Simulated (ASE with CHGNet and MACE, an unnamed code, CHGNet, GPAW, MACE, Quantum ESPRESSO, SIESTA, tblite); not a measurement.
# Machine-learned potentials runs on amorphous Hg20Zn15S35 (70 atoms)

Aim: run amorphous Hg20Zn15S35 (70 atoms) in machine-learned potentials and see how near its forces come to a plane-wave reference.

Main program and level: ASE with CHGNet and MACE; the method is named at each step.

### 1. The starting structure

The cell holds 70 atoms: 20 Hg, 15 Zn and 35 S. Its edges and angles: a = 11.824 Å, b = 11.824 Å, c = 11.824 Å, α = 90.0°, β = 90.0°, γ = 90.0°. 70 atoms (20 Hg, 15 Zn, 35 S) placed at random at 6.14 g/cm³, melted at 2500 K for 10 ps at fixed volume with the Stillinger-Weber II-VI potential (Zhou et al., Phys. Rev. B 88, 085309 (2013)). Quenched from 2500 K to 700 K at 500 K/ps and fixed volume, held 5 ps, then minimised at fixed cell. Then every atom was moved at random, 0.03 Å r.m.s. a Cartesian component.

The yardstick, on the same geometry:

| Property | Result |
| --- | --- |
| method | Kohn-Sham DFT, PBE, PAW, plane waves (unnamed code); cutoff 420 eV, Γ point, fermi-dirac smearing of 0.05 eV; PAW set soft_2 |
| r.m.s. force component | 0.4099 eV/Å |
| longest force | 1.42 eV/Å |
| pressure | -2.001 GPa |
| SCF cycles | 13 |
| time | 37 s on 4 threads of Arm Neoverse V1, shared host |
| CPU time | 2.2 min |

### 2. CHGNet 0.3.0 potential

Method: machine-learned interatomic potential CHGNet 0.3.0, trained on PBE(+U) plane-wave data.

run.py

```python
import numpy as np
from ase.io import read
import mlip  # loads the published weights by name

atoms = read("structure.xyz")
atoms.calc = mlip.calc("chgnet-0.3.0")
energy = atoms.get_potential_energy()
forces = atoms.get_forces()
print(f"energy {energy:.6f} eV")
print("forces (eV/A)")
for i, (a, f) in enumerate(zip(atoms, forces)):
    print(f"{i:4d} {a.symbol:2s} {f[0]:10.5f} {f[1]:10.5f} {f[2]:10.5f}")
stress = -atoms.get_stress(voigt=False) * 160.21766
print("stress (GPa, compression positive)")
for row in stress:
    print(" ".join(f"{x:10.4f}" for x in row))
```

structure.xyz

```xyz
70
Lattice="11.82420 0.00000 0.00000 0.00000 11.82420 0.00000 0.00000 0.00000 11.82420" Properties=species:S:1:pos:R:3 pbc="T T T"
Hg 8.89180 3.91866 2.40126
Hg 2.74783 8.44709 2.92282
Hg 0.18280 1.20571 8.41576
Hg 0.98141 0.57300 5.10794
Hg 2.95972 5.82543 10.51786
Hg 4.76645 8.87477 0.20633
Hg 3.33064 0.26593 10.69475
Hg 3.00193 10.15155 8.07841
Hg 6.13286 6.89398 9.78074
Hg 3.10090 3.61620 1.18656
Hg 9.23174 10.21292 5.73710
Hg 4.70863 6.90261 6.15249
Hg 6.50059 0.37424 10.50746
Hg 3.25946 0.52417 2.53546
Hg 6.03720 4.69054 0.77555
Hg 6.32938 9.97040 8.04412
Hg 6.13641 9.80853 4.13268
Hg 7.90980 1.45781 5.51611
Hg 6.30927 3.71812 8.25897
Hg 9.83253 11.06390 10.16255
Zn 8.15621 6.32547 4.98496
Zn 0.75509 9.50618 11.41414
Zn 5.18503 3.49133 4.50443
Zn 0.04671 6.50899 8.31017
Zn 2.52801 4.03938 7.48283
Zn 8.19914 8.12122 1.74431
Zn 8.88163 7.58877 7.73102
Zn 2.01047 4.86176 3.91570
Zn 10.91929 4.97775 5.71133
Zn 0.07709 1.75779 1.02823
Zn 9.95326 3.65521 9.68118
Zn 8.59418 11.70726 1.48701
Zn 11.34343 5.94958 0.45322
Zn 0.24015 8.40393 5.20832
Zn 4.12511 0.54983 6.57863
S 0.75001 3.86864 9.19308
S 9.55726 9.60125 3.14382
S 7.02984 8.16721 6.03862
S 5.30516 2.34947 2.36839
S 0.67457 7.13330 10.57474
S 7.13874 0.22762 3.51214
S 11.09122 11.27650 0.81575
S 1.21576 2.43661 3.20731
S 0.71264 10.32040 3.52267
S 10.51491 6.83261 4.11340
S 4.37188 5.36783 8.18849
S 4.35509 5.59344 3.95732
S 2.70325 10.36923 0.79707
S 3.92753 10.95370 4.64431
S 9.16340 6.94057 11.73032
S 7.26183 6.08249 2.72169
S 9.64713 5.30824 7.66078
S 3.28937 2.55474 5.67278
S 7.75112 2.01082 0.39516
S 10.51266 3.63405 0.24523
S 10.40269 0.73168 6.41014
[... 10 atom lines left out ...]
S 1.93976 2.17305 11.30464
S 9.03676 1.45899 9.11681
S 8.20410 9.04078 9.61556
S 6.38838 0.85453 7.68136
```

On the command line:

```
$ OMP_NUM_THREADS=1 python run.py > output.txt
```

What it wrote:

```text
CHGNet v0.3.0 initialized with 412,525 parameters
CHGNet will run on cpu
energy -194.501114 eV
forces (eV/A)
   0 Hg    0.33072    0.11374    0.01580
   1 Hg   -0.84072    0.01478    0.20897
   2 Hg   -0.16152    0.60574    0.23789
   3 Hg   -0.44562   -0.18956   -0.50065
   4 Hg   -0.22202    0.32083    0.09486
   5 Hg    0.15787   -0.10080    0.25048
   6 Hg   -0.04212   -0.05631    0.04597
   7 Hg   -0.31955   -0.31427   -0.45142
   8 Hg    0.78237    0.04493    0.36254
   9 Hg    0.32318   -0.33557    0.29335
  10 Hg    0.67313    0.02182   -0.49203
  11 Hg   -0.46593   -0.05884   -0.46325
  12 Hg    0.51430    0.71598    0.33564
  13 Hg    0.21495    0.55872    0.33945
  14 Hg    0.31394   -0.25330   -0.23574
  15 Hg    0.27161    0.44816    0.46759
  16 Hg    0.06796    0.33015   -0.14175
  17 Hg    0.25015    0.40089   -0.05080
  18 Hg    0.65304   -0.02074   -0.02269
  19 Hg    0.04753    0.19874    0.32945
  20 Zn    0.30255   -0.36652   -0.47487
  21 Zn   -0.19221    0.29409   -0.18172
  22 Zn    0.04179    0.09884   -0.03907
  23 Zn   -0.49371   -0.05445   -0.22805
[...]
62 S    -0.42316   -0.52838   -0.61231
  63 S     0.56647    0.32066    0.44752
  64 S    -0.19254   -0.26460    0.42017
  65 S    -0.42779    0.28934   -0.38790
  66 S    -0.04473   -0.10096    0.30088
  67 S     0.54666    0.00978    0.40282
  68 S    -0.17643   -0.34707   -0.89938
  69 S    -1.01918   -0.47620   -0.14208
stress (GPa, compression positive)
   -1.8114    -0.3377    -0.5080
   -0.3377    -2.7942    -0.5219
   -0.5080    -0.5219    -1.7604
```

Banners, paths, timers and routine set-up lines are dropped from the logs unmarked, and long logs keep their key lines alone; longer cuts are marked.

Against the reference:

| Property | Result |
| --- | --- |
| r.m.s. force component | 0.3838 eV/Å |
| r.m.s. difference of force components | 253.9 meV/Å |
| longest difference of force vectors | 1182 meV/Å |
| force difference over r.m.s. force | 61.94 % |
| slope of forces against the reference's | 0.7464 |
| correlation of force components | 0.7972 |
| pressure | -2.122 GPa |
| pressure difference | -0.1212 GPa |

Length of the force difference by element (eV/Å):

| element | atoms | mean | most |
| --- | --- | --- | --- |
| Hg | 20 | 0.35 | 1.2 |
| S | 35 | 0.46 | 0.88 |
| Zn | 15 | 0.23 | 0.52 |

Local excerpt of 10 atoms (numbers count through the whole input) about S39, which bears the longest force; x, y, z are measured from there.

| atom | x | y | z | distance (Å) | bonds | Fx | Fy | Fz (eV/Å) |
| --- | --- | --- | --- | --- | --- | --- | --- | --- |
| S39 | 0.00 | 0.00 | 0.00 | 0.00 | 4 | -1.06 | 0.47 | -0.14 |
| Zn23 | -0.12 | 1.14 | 2.14 | 2.43 | 4 | 0.04 | 0.10 | -0.04 |
| Hg14 | -2.05 | -1.83 | 0.17 | 2.75 | 4 | 0.21 | 0.56 | 0.34 |
| Hg10 | -2.20 | 1.27 | -1.18 | 2.80 | 4 | 0.32 | -0.34 | 0.29 |
| Hg15 | 0.73 | 2.34 | -1.59 | 2.92 | 4 | 0.31 | -0.25 | -0.24 |
| S41 | 1.83 | -2.12 | 1.14 | 3.03 | 3 | 0.37 | -0.38 | -0.22 |
| S54 | 2.45 | -0.34 | -1.97 | 3.16 | 3 | -0.17 | -0.90 | 0.08 |
| S47 | -0.95 | 3.24 | 1.59 | 3.74 | 3 | -0.47 | -0.22 | 0.63 |
| S53 | -2.02 | 0.21 | 3.30 | 3.88 | 4 | 0.33 | -0.06 | 0.88 |
| Hg1 | 3.59 | 1.57 | 0.03 | 3.92 | 4 | 0.33 | 0.11 | 0.02 |

Atoms are counted from 1 here, from 0 in the log.

Forces lie 62 % from the reference's.

### 3. CHGNet r2SCAN potential

Method: machine-learned interatomic potential CHGNet r2SCAN, trained on r2SCAN plane-wave data.

Edit run.py of step 2 so:

```diff
@@ -5,3 +5,3 @@
 atoms = read("structure.xyz")
-atoms.calc = mlip.calc("chgnet-0.3.0")
+atoms.calc = mlip.calc("chgnet-r2scan")
 energy = atoms.get_potential_energy()
```

structure.xyz is that of step 2.

What it wrote:

```text
CHGNet vr2scan initialized with 412,525 parameters
CHGNet will run on cpu
energy -1421.256348 eV
forces (eV/A)
   0 Hg    0.30895   -0.03542   -0.02598
   1 Hg   -0.70284   -0.09517    0.19423
   2 Hg   -0.19976    0.34895    0.14392
   3 Hg   -0.35426   -0.20837   -0.54144
   4 Hg   -0.26511    0.28071    0.20442
   5 Hg    0.25729    0.03777    0.18214
   6 Hg   -0.12025    0.05824    0.12071
   7 Hg   -0.25980   -0.22973   -0.37308
   8 Hg    0.62451   -0.01671    0.35903
   9 Hg    0.22549   -0.35400    0.09992
  10 Hg    0.44957    0.08507   -0.46615
  11 Hg   -0.40545   -0.13034   -0.42149
  12 Hg    0.46623    0.57236    0.35125
  13 Hg    0.20321    0.28721    0.30822
  14 Hg    0.23501   -0.17272   -0.10777
  15 Hg    0.25713    0.30298    0.42657
  16 Hg    0.05724    0.40984   -0.12687
  17 Hg    0.16292    0.29476   -0.11779
  18 Hg    0.40019    0.17488   -0.00210
  19 Hg   -0.01886    0.24625    0.22345
  20 Zn    0.15973   -0.22609   -0.45916
  21 Zn   -0.12143    0.28127   -0.20372
  22 Zn   -0.03379    0.19013   -0.02944
  23 Zn   -0.49746    0.08371   -0.23170
[...]
62 S    -0.40612   -0.73798   -0.60400
  63 S     0.56510    0.32921    0.57580
  64 S    -0.20406   -0.16888    0.45072
  65 S    -0.42528    0.39129   -0.27404
  66 S     0.10140   -0.23563    0.46793
  67 S     0.50514   -0.01228    0.41269
  68 S    -0.16436   -0.22727   -0.90727
  69 S    -0.97758   -0.46377   -0.33356
stress (GPa, compression positive)
   -2.6720    -0.2646    -0.5164
   -0.2646    -3.5593    -0.5543
   -0.5164    -0.5543    -2.7146
```

Against the reference:

```
r.m.s. force component                  : 0.3607 eV/Å
r.m.s. difference of force components   : 277 meV/Å
longest difference of force vectors     : 1323 meV/Å
force difference over r.m.s. force      : 67.56 %
slope of forces against the reference's : 0.6589
correlation of force components         : 0.7488
pressure                                : -2.982 GPa
pressure difference                     : -0.9812 GPa
```

Against the first run (62 %), the force difference from the reference is 68 %; this potential was trained at another functional than the reference's, which explains only part of so large a difference.

### 4. MACE MP-0b2 small potential

Method: machine-learned interatomic potential MACE MP-0b2 small, trained on PBE(+U) plane-wave data.

Edit run.py of step 3 so:

```diff
@@ -5,3 +5,3 @@
 atoms = read("structure.xyz")
-atoms.calc = mlip.calc("chgnet-r2scan")
+atoms.calc = mlip.calc("mace-mp-0b2-small")
 energy = atoms.get_potential_energy()
```

structure.xyz is that of step 3.

What it wrote:

```text
energy -172.153052 eV
forces (eV/A)
   0 Hg    0.29650    0.23298   -0.01459
   1 Hg   -0.51901    0.20565    0.28498
   2 Hg    0.07047    0.32950    0.36920
   3 Hg   -0.68949   -0.26168    0.03056
   4 Hg    0.03436    0.19933    0.14332
   5 Hg    0.25778   -0.07651    0.04065
   6 Hg    1.04540   -0.50639   -0.70455
   7 Hg    0.50329    0.23614   -0.00635
   8 Hg    0.43207    0.40909    0.62070
   9 Hg    0.33887   -0.39628    0.13338
  10 Hg    0.74553    0.03452   -0.40923
  11 Hg   -0.49741    0.05383   -0.34519
  12 Hg   -0.65039    0.45664    0.17172
  13 Hg    0.36697    0.60555    0.34891
  14 Hg    0.16512   -0.22469   -0.45533
  15 Hg   -0.26376    0.47769    0.61932
  16 Hg    0.39169    0.35289    0.03247
  17 Hg    0.26374    0.21689   -0.04891
  18 Hg    0.82056   -0.25920    0.16088
  19 Hg    0.09117    0.17369    0.21025
  20 Zn    0.45075   -0.29973   -0.72229
  21 Zn   -0.02911    0.25412   -0.29947
  22 Zn    0.33665    0.16216    0.01620
  23 Zn   -0.35013   -0.22772   -0.18388
[...]
62 S    -0.32833   -0.20403   -0.30733
  63 S     0.19874    0.44443    0.23919
  64 S    -0.02277   -0.31442    0.32736
  65 S    -0.27022    0.13602   -0.46280
  66 S    -0.36614    0.70414    0.25374
  67 S     0.92677    0.28741    0.30234
  68 S    -0.06014   -0.71934   -0.79752
  69 S    -1.47454   -0.05022   -0.18674
stress (GPa, compression positive)
   -0.8773    -0.6846    -0.5134
   -0.6846    -1.7224    -0.7915
   -0.5134    -0.7915    -0.7784
```

Numbers from this run, and their distance from the reference:

| Item | Value |
| --- | --- |
| r.m.s. force component | 0.431 eV/Å |
| r.m.s. difference of force components | 150.4 meV/Å |
| longest difference of force vectors | 526.8 meV/Å |
| force difference over r.m.s. force | 36.7 % |
| slope of forces against the reference's | 0.9853 |
| correlation of force components | 0.9372 |
| pressure | -1.126 GPa |
| pressure difference | 0.8748 GPa |

Against the first run (62 %), the force difference from the reference is 37 %.

### 5. The ladder

Differences are against the plane-wave reference, forces as r.m.s. over components; share is that over the reference's r.m.s. force, slope the least-squares factor from reference forces to these. Total energies of different programs have different zeros and aren't compared.

| run | Δ force, r.m.s. (meV/Å) | share (%) | slope | Δ pressure (GPa) | cores | CPU time | memory (GiB) |
| --- | --- | --- | --- | --- | --- | --- | --- |
| reference | - | - | - | - | 4 | 2.2 min | 2.4 |
| CHGNet 0.3.0 potential | 254 | 61.9 | 0.746 | -0.121 | 1 | - | - |
| CHGNet r2SCAN potential | 277 | 67.6 | 0.659 | -0.981 | 1 | - | - |
| MACE MP-0b2 small potential | 150 | 36.7 | 0.985 | 0.875 | 1 | - | - |

CPU time is summed over cores on a shared host, where runs went side by side, so it is rough. Memory under MPI is the largest rank's times the ranks.

A second geometry, displaced anew (every atom was moved at random, 0.06 Å r.m.s. a Cartesian component), gives an energy difference that all programs can be tested on. The reference puts it at 13.73 meV/atom.

| run | energy less the first geometry's (meV/atom) | error (meV/atom) | force share at the second geometry (%) |
| --- | --- | --- | --- |
| CHGNet 0.3.0 potential | 13.73 | 0.006 | 58.3 |
| CHGNet r2SCAN potential | 11.86 | -1.87 | 64.4 |
| MACE MP-0b2 small potential | 10.61 | -3.12 | 34.6 |

### 6. Summary of results

```
nearest in forces : MACE MP-0b2 small potential, 37 %
```

Machine-learned potentials differ by 37 % (MACE MP-0b2 small potential) to 68 % (CHGNet r2SCAN potential); they were trained on other programs' data, some at another functional. Among those trained on PBE data the slope goes as low as 0.75, with a correlation of 0.80, so directions differ as well as sizes. The energy difference between the two geometries, 13.7 meV/atom in the reference, is met best by CHGNet 0.3.0 potential (+0.006) and worst by MACE MP-0b2 small potential (-3.12). Machine-learned potentials mimic data converged in k, so the reference's own k-point error enters their differences. The quench rate of 500 K/ps is many orders above laboratory rates, so the cell is likely richer in defects and strain than a real sample. The network of bonds at the start is that of the classical potential that made the cell, and needn't be the one that DFT or experiment would give. The reference's pressure of -2.0 GPa belongs to a cell and atoms that aren't relaxed at this level. The electronic-structure runs sample only Γ, in a cell whose shortest periodic width is 12 Å, which is coarse for a cell with partly filled levels. Spin–orbit coupling is left out, which matters for the levels of the heavy elements.

[Also dropped from logs without a mark: logging warnings of Python, and SIESTA's first energy breakdown and zero terms.]

[Logs are printed without paths, hosts, clocks, repeated set-up lines and the standing remarks that a program may print on its own settings, such as how far it seeks lower states.]

[Hosts, paths, dates, database ids (printed as entryN), source tags and the programs' standing remarks are cut or masked in the printed files.]

[This study's Quantum ESPRESSO runs used version 7.5.]
